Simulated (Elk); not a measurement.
## Which kernel shows the exciton? All-electron spectra of AlN (F-43m)

Aim: the absorption spectrum of AlN (F-43m) from independent particles, RPA, two TDDFT kernels and the Bethe-Salpeter equation.

Method: PBE with a scissors shift, linear response and BSE, all-electron APW+lo, in Elk 11.2.3 (patched build).

### 1. Set-up

Symmetry: F-43m, No. 216, cubic system. The conventional cell has a = 4.368 Å, b = 4.368 Å, c = 4.368 Å, α = 90.00°, β = 90.00°, γ = 90.00°. Nearest to Al lie 4 N at 1.89 Å. Nearest to N lie 4 Al at 1.89 Å. Farther neighbours and most contacts between anions are not listed.

The cell and positions are those that the Materials Project relaxed with its own functionals (PBE, PBE+U or r2SCAN), kept fixed. This is not the form that AlN usually takes at ambient conditions.

### 2. Ground state

File elk.in:

```
tasks
  0

xctype
  20

rgkmax
  8.5

gmaxvr
  18.0

lmaxapw
  10

lmaxo
  8

nxlo
  2

lorbcnd
  .true.

autolinengy
  .true.

tshift
  .false.

ngridk
  8 8 8

swidth
  0.0005

maxscl
  80

sppath
  './'

avec
  -0.0000000000 4.1271496856 4.1271496856
  4.1271496856 -0.0000000000 4.1271496856
  4.1271496856 4.1271496856 -0.0000000000

atoms
  2
  'Al.in'
  1
  0.0000000000 0.0000000000 0.0000000000
  'N.in'
  1
  0.7500000000 0.7500000000 0.7500000000
```

Started as:

```
> OMP_NUM_THREADS=4 elk > log
```

Numbers of over 12 decimals in the logs are rounded to 6 here.

Output:

```text
┌─────────────────────────┐
│ Elk code version 11.2.3 │
└─────────────────────────┘

All units are atomic (Hartree, Bohr, etc.)

┌─────────────────────────────────────────────────┐
│ Ground-state run starting from atomic densities │
└─────────────────────────────────────────────────┘

Lattice vectors :
  -0.000000000       4.127149686       4.127149686
   4.127149686      -0.000000000       4.127149686
   4.127149686       4.127149686      -0.000000000

Reciprocal lattice vectors :
 -0.7612015296      0.7612015296      0.7612015296
  0.7612015296     -0.7612015296      0.7612015296
  0.7612015296      0.7612015296     -0.7612015296

Unit cell volume      :    140.5984901
Brillouin zone volume :    1.764245215

Muffin-tin inner radius fraction :   0.1000000000E-01

Nuclei treated as point charges

Species : 1 (Al)
 parameters loaded from : Al.in
 name : aluminium
 nuclear charge    :   -13.00000000
 electronic charge :    13.00000000
 atomic mass :    49184.33496
 muffin-tin radius :    1.938319060
 number of radial points in muffin-tin :    793
 inner part over the whole radius :   0.9825982883E-02
 number on inner part of muffin-tin    :    550
 approximate nuclear radius :   0.5839653600E-04
 number of mesh points to nuclear radius :    246
 atomic positions (lattice), magnetic fields (Cartesian) :
  1 :   0.00000000  0.00000000  0.00000000    0.00000000  0.00000000  0.00000000

Species : 2 (N)
 parameters loaded from : N.in
 name : nitrogen
 nuclear charge    :   -7.000000000
 electronic charge :    7.000000000
 atomic mass :    25532.65216
 muffin-tin radius :    1.585897413
 number of radial points in muffin-tin :    593
 inner part over the whole radius :   0.9826598914E-02
 number on inner part of muffin-tin    :    405
 approximate nuclear radius :   0.4939692610E-04
 number of mesh points to nuclear radius :    171
 atomic positions (lattice), magnetic fields (Cartesian) :
  1 :   0.75000000  0.75000000  0.75000000    0.00000000  0.00000000  0.00000000

Total number of atoms per unit cell :    2
Total muffin-tin volume :    47.21212771
 ratio of muffin-tin to unit cell volume :   0.3357939881

Spin treatment :
 spin-unpolarised

Number of Bravais lattice symmetries :   48
Number of crystal symmetries         :   24
Crystal has no inversion symmetry
Complex Hermitian eigensolver will be used

k-point grid :      8     8     8
k-point offset :    0.000000000       0.000000000       0.000000000
k-point set is reduced with full crystal symmetry group
Total number of k-points :       43

Muffin-tin radius times maximum |G+k| :    8.500000000
 using average radius
Maximum |G+k| for APW functions       :    4.823767249
Maximum (1/2)|G+k|²                   :    11.63436524
Maximum |G| for potential and density :    18.00000000
Constant for pseudocharge density :    9
 order of it for each species :   16  16
[...]
sum of occupied eigenvalues :     -158.32656400608
 electron kinetic            :      299.23732727404
 core electron kinetic       :      225.06160202120
 Coulomb                     :     -571.25073008191
 Coulomb potential           :     -420.77361784382
 nuclear-nuclear             :     -69.385191095200
 electron-nuclear            :     -584.83605236064
 Hartree                     :      82.970513373938
 Madelung                    :     -360.86392116000
 xc potential                :     -36.790273436304
 exchange                    :     -25.170263751763
 correlation                 :    -0.739251
 electron entropic           :    -0.10235667750150E-11
 total energy                :     -297.92291734647

Difference between fixed linearisation and Fermi energies (dlefe) :  -0.7376013406E-01

Density of states at Fermi energy :   0.1999999881E-06
 (states/Hartree/unit cell)

Estimated indirect band gap :   0.2261559702
 from k-point 1 to k-point 1
Estimated direct band gap   :   0.2261559702
 at k-point 1

Charges :
 core                        :    6.000000000
 valence                     :    14.00000000
 interstitial                :    2.559699311
 muffin-tins (core leakage)
  species : 1 (Al)
   atom 1                    :    10.77135821     (  0.1976735038E-02)
  species : 2 (N)
   atom 1                    :    6.668942475     (  0.1508665122E-05)
 total in muffin-tins        :    17.44030069
 total calculated charge     :    19.99814170
 total charge                :    20.00000000
 error                       :   0.1858303352E-02

[... loops left out ...]

┌──────────────────┐
│ Loop number : 16 │
└──────────────────┘

Energies :
 Fermi                       :     0.230067
 sum of occupied eigenvalues :     -156.00093830195
 electron kinetic            :      298.07106958758
 core electron kinetic       :      225.00806618257
 Coulomb                     :     -570.12634031270
 Coulomb potential           :     -421.02098853824
 nuclear-nuclear             :     -69.385191095200
 electron-nuclear            :     -582.29058842578
 Hartree                     :      81.549439208280
 Madelung                    :     -359.61584604358
 xc potential                :     -33.051019351285
 exchange                    :     -24.877358780371
 correlation                 :    -0.749827
 electron entropic           :    -0.10125340614122E-11
 total energy                :     -297.68245605911

Difference between fixed linearisation and Fermi energies (dlefe) :  -0.9812840044E-01

Density of states at Fermi energy :   0.2000017093E-06
 (states/Hartree/unit cell)

Estimated indirect band gap :   0.1219879149
 from k-point 1 to k-point 27
Estimated direct band gap   :   0.1541456003
 at k-point 1

Charges :
 core                        :    6.000000000
 valence                     :    14.00000000
 interstitial                :    2.968709587
 muffin-tins (core leakage)
  species : 1 (Al)
   atom 1                    :    10.96353047     (  0.1885106290E-02)
  species : 2 (N)
   atom 1                    :    6.067759947     (  0.1586598338E-05)
 total in muffin-tins        :    17.03129041
 total calculated charge     :    19.99820243
 total charge                :    20.00000000
 error                       :   0.1797570007E-02

┌──────────────────────────────┐
│ Self-consistent loop stopped │
└──────────────────────────────┘

Warning : core states of species 1 leak from the muffin-tin :   0.1885106290E-02

Wrote STATE.OUT
```

The job ended after 27 s (4 threads of Arm Neoverse V1, shared host; peak memory 0.12 GiB).

Gap 3.32 eV, least direct gap 4.19 eV on this mesh.

### 3. TB09 potential

The TB09 potential is fitted to give wider gaps than a GGA at the cost of a density functional; the difference of the two least direct gaps sets the scissors shift.

Changes to elk.in since step 2:

```diff
@@ -4,3 +4,3 @@
 xctype
-  20
+  100 208 12
 
@@ -18,9 +18,3 @@
 
-nxlo
-  2
-
 lorbcnd
-  .true.
-
-autolinengy
   .true.
@@ -37,3 +31,12 @@
 maxscl
-  80
+  35
+
+mixtype
+  3
+
+epspot
+  1.e-5
+
+epsengy
+  1.0
```

Started as:

```
> OMP_NUM_THREADS=4 elk > log
```

Output:

```text
┌─────────────────────────┐
│ Elk code version 11.2.3 │
└─────────────────────────┘

All units are atomic (Hartree, Bohr, etc.)

┌─────────────────────────────────────────────────┐
│ Ground-state run starting from atomic densities │
└─────────────────────────────────────────────────┘

Lattice vectors :
  -0.000000000       4.127149686       4.127149686
   4.127149686      -0.000000000       4.127149686
   4.127149686       4.127149686      -0.000000000

Reciprocal lattice vectors :
 -0.7612015296      0.7612015296      0.7612015296
[...]
muffin-tins (core leakage)
  species : 1 (Al)
   atom 1                    :    10.89201890     (  0.1465060200E-02)
  species : 2 (N)
   atom 1                    :    6.166100565     (  0.1312995249E-05)
 total in muffin-tins        :    17.05811947
 total calculated charge     :    19.99864621
 total charge                :    20.00000000
 error                       :   0.1353789141E-02

Tran-Blaha '09 constant c :    1.294338032

┌──────────────────────────────┐
│ Self-consistent loop stopped │
└──────────────────────────────┘

Warning : core states of species 1 leak from the muffin-tin :   0.1465060200E-02

Wrote STATE.OUT
[key lines of the parts left out:]
total energy                :     -271.85102966427
```

The job ended after 66 s (4 threads; peak memory 0.13 GiB).

Gap 4.89 eV, least direct gap 5.54 eV on this mesh. The potential's own target was not met, but the gap had settled. The shift taken is 1.342 eV.

### 4. Shifted mesh for spectra

Spectra converge faster on a mesh shifted off the symmetry points, so the states are solved again there.

Changes to elk.in since step 3:

```diff
@@ -4,3 +4,3 @@
 xctype
-  100 208 12
+  20
 
@@ -18,3 +18,9 @@
 
+nxlo
+  2
+
 lorbcnd
+  .true.
+
+autolinengy
   .true.
@@ -25,3 +31,3 @@
 ngridk
-  8 8 8
+  4 4 4
 
@@ -31,12 +37,9 @@
 maxscl
-  35
+  80
 
-mixtype
-  3
+vkloff
+  0.05 0.15 0.25
 
-epspot
-  1.e-5
-
-epsengy
-  1.0
+nempty
+  10
```

Started as:

```
> OMP_NUM_THREADS=4 elk > log
```

Output:

```text
┌─────────────────────────┐
│ Elk code version 11.2.3 │
└─────────────────────────┘

All units are atomic (Hartree, Bohr, etc.)

┌─────────────────────────────────────────────────┐
│ Ground-state run starting from atomic densities │
└─────────────────────────────────────────────────┘

Lattice vectors :
  -0.000000000       4.127149686       4.127149686
   4.127149686      -0.000000000       4.127149686
   4.127149686       4.127149686      -0.000000000

Reciprocal lattice vectors :
 -0.7612015296      0.7612015296      0.7612015296
[...]
interstitial                :    2.967016563
 muffin-tins (core leakage)
  species : 1 (Al)
   atom 1                    :    10.96311695     (  0.1884710221E-02)
  species : 2 (N)
   atom 1                    :    6.069866487     (  0.1587051130E-05)
 total in muffin-tins        :    17.03298344
 total calculated charge     :    19.99819225
 total charge                :    20.00000000
 error                       :   0.1807751263E-02

┌──────────────────────────────┐
│ Self-consistent loop stopped │
└──────────────────────────────┘

Warning : core states of species 1 leak from the muffin-tin :   0.1884710221E-02

Wrote STATE.OUT
[key lines of the parts left out:]
total energy                :     -297.68168550215
```

It took 38 s on 4 threads; peak memory 0.13 GiB.

Gap 3.48 eV, least direct gap 4.44 eV on this mesh.

### 5. Independent particles

The simplest spectrum: a sum over transitions, no local fields.

Changes to elk.in since step 4:

```diff
@@ -1,3 +1,4 @@
 tasks
-  0
+  120
+  121
 
@@ -33,8 +34,2 @@
 
-swidth
-  0.0005
-
-maxscl
-  80
-
 vkloff
@@ -44,2 +39,20 @@
   10
+
+swidth
+  0.00551
+
+scissor
+  0.04930
+
+gmaxrf
+  2.5
+
+wplot
+  290 100 0
+  0.0 0.5342
+
+optcomp
+  1 1
+  2 2
+  3 3
```

Started as:

```
> OMP_NUM_THREADS=4 elk > log
```

Output:

```text
┌─────────────────────────────────┐
│ Elk code version 11.2.3 started │
└─────────────────────────────────┘

Info(readinput): the functional depends on the density's gradient
 muffin-tin radial points multiplied by    2.00000
 (not where nrmtscf is given)

┌────────────────────┐
│ Current task : 120 │
└────────────────────┘
Info(checkmt): changed muffin-tin radius of species 1 (Al) from   2.2000 to   1.9383
Info(checkmt): changed muffin-tin radius of species 2 (N) from   1.8000 to   1.5859

Info(genpmat): 1 of 64 k-points
Info(genpmat): 2 of 64 k-points
[... further progress lines ...]

Info(writepmat):
 momentum matrix elements written to file PMAT.OUT

┌────────────────────┐
│ Current task : 121 │
└────────────────────┘
Info(dielectric): 1 of 64 k-points
Info(dielectric): 2 of 64 k-points
[... further progress lines ...]

Info(dielectric):
 dielectric tensor written to EPSILON_ij.OUT
 optical conductivity written to SIGMA_ij.OUT
 for components
  i = 1, j = 1
  i = 2, j = 2
  i = 3, j = 3

┌──────────────────┐
│ Elk code stopped │
└──────────────────┘
```

Run time: 1.2 s. Hardware: 4 threads; peak memory 0.08 GiB; 3.7 s of CPU time.

ε(0) = 4.53, tallest peak 12.5 at 8.32 eV.

### 6. RPA with local fields

Local fields come in through the Hartree kernel.

Changes to elk.in since step 5:

```diff
@@ -1,4 +1,3 @@
 tasks
-  120
-  121
+  320
 
@@ -47,3 +46,3 @@
 gmaxrf
-  2.5
+  1.5
 
@@ -57,2 +56,5 @@
   3 3
+
+fxctype
+  1
```

Started as:

```
> OMP_NUM_THREADS=4 elk > log
```

Output:

```text
┌─────────────────────────────────┐
│ Elk code version 11.2.3 started │
└─────────────────────────────────┘

Info(readinput): the functional depends on the density's gradient
 muffin-tin radial points multiplied by    2.00000
 (not where nrmtscf is given)

┌────────────────────┐
│ Current task : 320 │
└────────────────────┘
Info(checkmt): changed muffin-tin radius of species 1 (Al) from   2.2000 to   1.9383
Info(checkmt): changed muffin-tin radius of species 2 (N) from   1.8000 to   1.5859
Info(tddftlr): 1 of 64 k-points
Info(tddftlr): 2 of 64 k-points
[... further progress lines ...]

Info(tddftlr):
 Dielectric tensor written to EPSILON_TDDFT_ij.OUT
 Inverse written to EPSINV_TDDFT_ij.OUT
 Macroscopic part written to EPSM_TDDFT_ij.OUT
 for components
  i = 1, j = 1
  i = 2, j = 2
  i = 3, j = 3

 Faraday angle parameters Δδ and Δβ written to FARADAY.OUT
 MOKE Kerr angle written to KERR_TDDFT.OUT
 Magnetic linear dichroism (MLD) spectrum written to MLD.OUT

 Note that the q-vector is zero and therefore the head of the
 tensor is a 3 × 3 matrix and the wings are 3 × ngrf matrices

┌──────────────────┐
│ Elk code stopped │
└──────────────────┘
```

Elapsed: 2.3 s, on 4 threads; peak memory 0.09 GiB; 8.1 s of CPU time.

ε(0) = 4.28, tallest peak 11.5 at 8.32 eV.

### 7. Bootstrap kernel

The bootstrap kernel is long-ranged and tied to the screening, and can bind an exciton.

Changes to elk.in since step 6:

```diff
@@ -58,3 +58,3 @@
 fxctype
-  1
+  210
```

Started as:

```
> OMP_NUM_THREADS=4 elk > log
```

Output:

```text
┌─────────────────────────────────┐
│ Elk code version 11.2.3 started │
└─────────────────────────────────┘

Info(readinput): the functional depends on the density's gradient
 muffin-tin radial points multiplied by    2.00000
 (not where nrmtscf is given)

┌────────────────────┐
│ Current task : 320 │
└────────────────────┘
Info(checkmt): changed muffin-tin radius of species 1 (Al) from   2.2000 to   1.9383
Info(checkmt): changed muffin-tin radius of species 2 (N) from   1.8000 to   1.5859
Info(tddftlr): 1 of 64 k-points
Info(tddftlr): 2 of 64 k-points
[... further progress lines ...]
Info(tddftlr): done 10 bootstrap iterations
 head of matrix v⁻¹⸍² f_xc v⁻¹⸍² :   0.1831023636
  multiplied by -4π gives α :   -2.300932161

Info(tddftlr):
 Dielectric tensor written to EPSILON_TDDFT_ij.OUT
 Inverse written to EPSINV_TDDFT_ij.OUT
 Macroscopic part written to EPSM_TDDFT_ij.OUT
 for components
  i = 1, j = 1
  i = 2, j = 2
  i = 3, j = 3

 Faraday angle parameters Δδ and Δβ written to FARADAY.OUT
 MOKE Kerr angle written to KERR_TDDFT.OUT
 Magnetic linear dichroism (MLD) spectrum written to MLD.OUT

 Note that the q-vector is zero and therefore the head of the
 tensor is a 3 × 3 matrix and the wings are 3 × ngrf matrices

┌──────────────────┐
│ Elk code stopped │
└──────────────────┘
```

Run time: 2.3 s. Hardware: 4 threads; peak memory 0.09 GiB.

ε(0) = 4.97, tallest peak 16.3 at 7.92 eV.

### 8. Adiabatic LDA kernel

A local kernel lacks the 1/q² term that binds excitons in a solid.

Changes to elk.in since step 7:

```diff
@@ -58,3 +58,3 @@
 fxctype
-  210
+  3
```

Started as:

```
> OMP_NUM_THREADS=4 elk > log
```

Output:

```text
┌─────────────────────────────────┐
│ Elk code version 11.2.3 started │
└─────────────────────────────────┘

Info(readinput): the functional depends on the density's gradient
 muffin-tin radial points multiplied by    2.00000
 (not where nrmtscf is given)

┌────────────────────┐
│ Current task : 320 │
└────────────────────┘
Info(checkmt): changed muffin-tin radius of species 1 (Al) from   2.2000 to   1.9383
Info(checkmt): changed muffin-tin radius of species 2 (N) from   1.8000 to   1.5859
Info(tddftlr): 1 of 64 k-points
Info(tddftlr): 2 of 64 k-points
[... further progress lines ...]

Info(tddftlr):
 Dielectric tensor written to EPSILON_TDDFT_ij.OUT
 Inverse written to EPSINV_TDDFT_ij.OUT
 Macroscopic part written to EPSM_TDDFT_ij.OUT
 for components
  i = 1, j = 1
  i = 2, j = 2
  i = 3, j = 3

 Faraday angle parameters Δδ and Δβ written to FARADAY.OUT
 MOKE Kerr angle written to KERR_TDDFT.OUT
 Magnetic linear dichroism (MLD) spectrum written to MLD.OUT

 Note that the q-vector is zero and therefore the head of the
 tensor is a 3 × 3 matrix and the wings are 3 × ngrf matrices

┌──────────────────┐
│ Elk code stopped │
└──────────────────┘
```

Run time: 2.9 s. Hardware: 4 threads; peak memory 0.09 GiB; 8.8 s of CPU time.

ε(0) = 4.38, tallest peak 11.8 at 8.32 eV.

### 9. Inverse dielectric matrix

The static inverse dielectric matrix screens the electron-hole attraction in the next steps.

Changes to elk.in since step 8:

```diff
@@ -1,3 +1,3 @@
 tasks
-  320
+  180
 
@@ -46,3 +46,3 @@
 gmaxrf
-  1.5
+  2.5
 
@@ -56,5 +56,2 @@
   3 3
-
-fxctype
-  3
```

Started as:

```
> OMP_NUM_THREADS=4 elk > log
```

Output:

```text
┌─────────────────────────────────┐
│ Elk code version 11.2.3 started │
└─────────────────────────────────┘

Info(readinput): the functional depends on the density's gradient
 muffin-tin radial points multiplied by    2.00000
 (not where nrmtscf is given)

┌────────────────────┐
│ Current task : 180 │
└────────────────────┘
Info(checkmt): changed muffin-tin radius of species 1 (Al) from   2.2000 to   1.9383
Info(checkmt): changed muffin-tin radius of species 2 (N) from   1.8000 to   1.5859

Info(epsinv): 1 of 10 q-points
Info(epsinv): 2 of 10 q-points
[... further progress lines ...]

Info(writeepsinv):
 inverse RPA dielectric function, ϵ⁻¹(G,G',q,w), written to EPSINV.OUT

┌──────────────────┐
│ Elk code stopped │
└──────────────────┘
```

It took 27 s on 4 threads; peak memory 0.09 GiB.

(Part 1 of 2 ends here.)

[Paths, hosts, dates, memory and timing lines, banners, echoed tables and standing remarks are left out of the program output.]

[Logs are printed without paths, hosts, clocks, repeated set-up lines and the standing remarks that a program may print on its own settings, such as how far it seeks lower states.]

[Runs of the session that timed out or met a known fault of the program may be left out.]

[Hosts, paths, dates, database ids (printed as entryN), source tags and the programs' standing remarks are cut or masked in the printed files.]
